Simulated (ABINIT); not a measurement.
# RbH (Fm-3m): G0W0 in ABINIT against the bands in the screening

Aim: move the bands in the screening of a G0W0 run on RbH (Fm-3m) over a wide range.

Calculated with ABINIT 10.8.3; LDA and many-body steps on it, plane waves.

Report form: the programs' logs are mostly left out.

The database entry behind the starting cell differs from later determinations by our own check (0.1 to 0.3 % short, probably kX units), so it need not match the best structure at ambient conditions.

## 1. Set-up

The structure is cubic, space group Fm-3m (No. 225). Conventional cell: a = 6.037 Å, b = 6.037 Å, c = 6.037 Å, α = 90.00°, β = 90.00°, γ = 90.00°. Nearest to Rb lie 6 H at 3.02 Å. H has 6 Rb at 3.02 Å nearest. Farther neighbours are not listed.

The cell and positions come from the Crystallography Open Database and are kept as given unless a step says otherwise.

## 2. Screening, 4×4×4 mesh, 13 bands, screening to 106.1 eV

This step: ABINIT 10.8.3; RPA screening on LDA, plane waves, norm-conserving pseudopotentials.

The RPA dielectric matrix is built and inverted for each q.

Contents of run.abi:

```
acell 3*1.0 Angstrom
rprim 
  0.000000000000 3.018500000000 3.018500000000
  3.018500000000 0.000000000000 3.018500000000
  3.018500000000 3.018500000000 0.000000000000
ntypat 2
znucl 37 1
natom 2
typat 1 2
xred 
  0.000000000000 0.000000000000 0.000000000000
  0.500000000000 0.500000000000 0.500000000000
pp_dirpath "pseudos"
pseudos "Rb.upf, H.upf"
ecut 31
ngkpt 4 4 4
nshiftk 1
shiftk 0 0 0
kptopt 1
chksymbreak 0
istwfk *1
occopt 1
irdwfk 1
optdriver 3
nband 13
ecuteps 3.9
inclvkb 2
awtr 1
symchi 1
indata_prefix "in"
outdata_prefix "out"
tmpdata_prefix "tmp"
```

On the command line:

```
> OMP_NUM_THREADS=1 mpirun -n 4 abinit run.abi > log
```

Wall time 2.4 s (4 MPI ranks of Arm Neoverse V2, shared host); peak memory 0.12 GiB.

Numbers from this step:

| Property | Result |
| --- | --- |
| ε∞ with local fields, on this mesh, along the program's q direction | 2.867 |
| the same without local fields | 3.259 |
| plasma frequency | 15.83 eV |
| plane waves in the screening matrix | 137 |

Local fields lower ε∞ by 12 %.

## 3. 13 bands

The self-energy is evaluated for the states that the input lists, and the levels follow from it, in one-shot runs by the linearised quasiparticle equation.

This step: G0W0 on LDA, plane waves, norm-conserving pseudopotentials.

run.abi: that of step 2 with these lines changed.

```diff
@@ -23,8 +23,17 @@
 irdwfk 1
-optdriver 3
-nband 13
+optdriver 4
+nband 36
+gwcalctyp 0
+ecutsigx 31
+symsigma 1
+nkptgw 2
+kptgw 
+  0.5000000000 0.0000000000 0.0000000000
+  0.0000000000 0.0000000000 0.0000000000
+bdgw 
+  3 8
+  2 9
 ecuteps 3.9
-inclvkb 2
-awtr 1
-symchi 1
+irdscr 1
+ppmodel 1
 indata_prefix "in"
```

The job ended after 3.4 s (4 MPI ranks; peak memory 0.5 GiB).

This step gave:

```yaml
g0w0_gap_on_the_points_computed: 4.933 eV
starting_gap_on_the_mesh: 2.536 eV
k_of_the_valence_top: 0.5, 0, 0
k_of_the_conduction_bottom: 0.5, 0, 0
z_at_the_valence_top: 0.779
z_at_the_conduction_bottom: 0.84
least_direct_g0w0_gap_on_the_computed_points: 4.933 eV
```

The gap on the mesh goes from 2.54 eV to 4.93 eV, a correction of +2.40 eV.

## 4. Screening, 4×4×4 mesh, 36 bands, screening to 106.1 eV

This step: RPA screening on LDA, plane waves, norm-conserving pseudopotentials.

run.abi: that of step 3 with these lines changed.

```diff
@@ -23,17 +23,8 @@
 irdwfk 1
-optdriver 4
+optdriver 3
 nband 36
-gwcalctyp 0
-ecutsigx 31
-symsigma 1
-nkptgw 2
-kptgw 
-  0.5000000000 0.0000000000 0.0000000000
-  0.0000000000 0.0000000000 0.0000000000
-bdgw 
-  3 8
-  2 9
 ecuteps 3.9
-irdscr 1
-ppmodel 1
+inclvkb 2
+awtr 1
+symchi 1
 indata_prefix "in"
```

Wall time 4 s (4 MPI ranks); peak memory 0.47 GiB.

Numbers from this step:

```yaml
eps_infinity_with_local_fields_on_this_mesh_along_the_program_s_q_direction: 2.898
the_same_without_local_fields: 3.317
plasma_frequency: 15.83 eV
plane_waves_in_the_screening_matrix: 137
```

## 5. 36 bands

This step: G0W0 on LDA, plane waves, norm-conserving pseudopotentials.

run.abi: that of step 4 with these lines changed.

```diff
@@ -23,8 +23,17 @@
 irdwfk 1
-optdriver 3
+optdriver 4
 nband 36
+gwcalctyp 0
+ecutsigx 31
+symsigma 1
+nkptgw 2
+kptgw 
+  0.5000000000 0.0000000000 0.0000000000
+  0.0000000000 0.0000000000 0.0000000000
+bdgw 
+  3 8
+  2 9
 ecuteps 3.9
-inclvkb 2
-awtr 1
-symchi 1
+irdscr 1
+ppmodel 1
 indata_prefix "in"
```

Wall time 3.4 s (4 MPI ranks); peak memory 0.5 GiB.

Numbers from this step:

| Quantity | Value |
| --- | --- |
| G0W0 gap on the points computed | 4.944 eV |
| starting gap on the mesh | 2.536 eV |
| k of the valence top | 0.5, 0, 0 |
| k of the conduction bottom | 0.5, 0, 0 |
| Z at the valence top | 0.783 |
| Z at the conduction bottom | 0.838 |
| least direct G0W0 gap on the computed points | 4.944 eV |

Against the run before, the gap moves by +0.011 eV.

## 6. Screening, 4×4×4 mesh, 78 bands, screening to 106.1 eV

This step: RPA screening on LDA, plane waves, norm-conserving pseudopotentials.

run.abi: that of step 5 with these lines changed.

```diff
@@ -23,17 +23,8 @@
 irdwfk 1
-optdriver 4
-nband 36
-gwcalctyp 0
-ecutsigx 31
-symsigma 1
-nkptgw 2
-kptgw 
-  0.5000000000 0.0000000000 0.0000000000
-  0.0000000000 0.0000000000 0.0000000000
-bdgw 
-  3 8
-  2 9
+optdriver 3
+nband 78
 ecuteps 3.9
-irdscr 1
-ppmodel 1
+inclvkb 2
+awtr 1
+symchi 1
 indata_prefix "in"
```

The job ended after 6.7 s (4 MPI ranks; peak memory 0.59 GiB; 27 s of CPU time).

This step gave:

```yaml
eps_infinity_with_local_fields_on_this_mesh_along_the_program_s_q_direction: 2.903
the_same_without_local_fields: 3.319
plasma_frequency: 15.83 eV
plane_waves_in_the_screening_matrix: 137
```

## 7. 78 bands

This step: G0W0 on LDA, plane waves, norm-conserving pseudopotentials.

run.abi: that of step 6 with these lines changed.

```diff
@@ -23,8 +23,17 @@
 irdwfk 1
-optdriver 3
-nband 78
+optdriver 4
+nband 36
+gwcalctyp 0
+ecutsigx 31
+symsigma 1
+nkptgw 2
+kptgw 
+  0.5000000000 0.0000000000 0.0000000000
+  0.0000000000 0.0000000000 0.0000000000
+bdgw 
+  3 8
+  2 9
 ecuteps 3.9
-inclvkb 2
-awtr 1
-symchi 1
+irdscr 1
+ppmodel 1
 indata_prefix "in"
```

Wall time 3.4 s (4 MPI ranks); peak memory 0.5 GiB.

This step gave:

| Property | Result |
| --- | --- |
| G0W0 gap on the points computed | 4.969 eV |
| starting gap on the mesh | 2.536 eV |
| k of the valence top | 0.5, 0, 0 |
| k of the conduction bottom | 0.5, 0, 0 |
| least direct G0W0 gap on the computed points | 4.969 eV |

Against the run before, the gap moves by +0.025 eV.

## 8. Side by side

Times are wall times on 4 MPI ranks of Arm Neoverse V2, shared host, good to a factor of about two. A run's time includes the screening step that it read.

```
     run   mesh  bands  screening cutoff (eV)  DFT gap (eV)  gap on the mesh (eV)  direct (eV)  ε∞ used   time
13 bands  4×4×4     36                  106.1         2.536                 4.933        4.933     2.87  5.8 s
36 bands  4×4×4     36                  106.1         2.536                 4.944        4.944     2.90  7.3 s
78 bands  4×4×4     36                  106.1         2.536                 4.969        4.969     2.90   10 s
```

## 9. Outcome

- 13 bands: 4.933 eV
- 36 bands: 4.944 eV
- 78 bands: 4.969 eV
- known limits: not at the basis limit; no spin-orbit coupling

The setting moved: bands in the screening. From 13 bands to 78 bands the gap moves by +0.04 eV. The last step still moves it by +0.025 eV. Bands and screening cutoff are coupled, so a series along one setting does not show full convergence. Bands and cutoff are finite, so the gap is not at the basis limit. The miss can reach some tenths of an eV and take either sign; the mesh is an error of its own. In the G0W0 runs levels were corrected at 2 k points alone, so a gap called «on the mesh» is the least over those, and an edge elsewhere would be missed. The many-body steps are scalar-relativistic: spin-orbit coupling is not in them.

[Paths, hosts, dates, memory and timing lines, banners, echoed tables and standing remarks are left out of the program output.]

[Logs are printed without paths, hosts, clocks, repeated set-up lines and the standing remarks that a program may print on its own settings, such as how far it seeks lower states.]

[Runs of the session that timed out or met a known fault of the program may be left out.]

[Hosts, paths, dates, database ids (printed as entryN), source tags and the programs' standing remarks are cut or masked in the printed files.]

[G0W0 gaps are taken among the corrected bands and points alone; a level outside them can change the order at an edge.]

[Where the unnamed code stands beside ABINIT at settings called matched, ABINIT's density can come from a denser mesh and the files from another edition; pairs whose starting gaps differed by over 0.03 eV were left out, so agreement reads better than it is.]
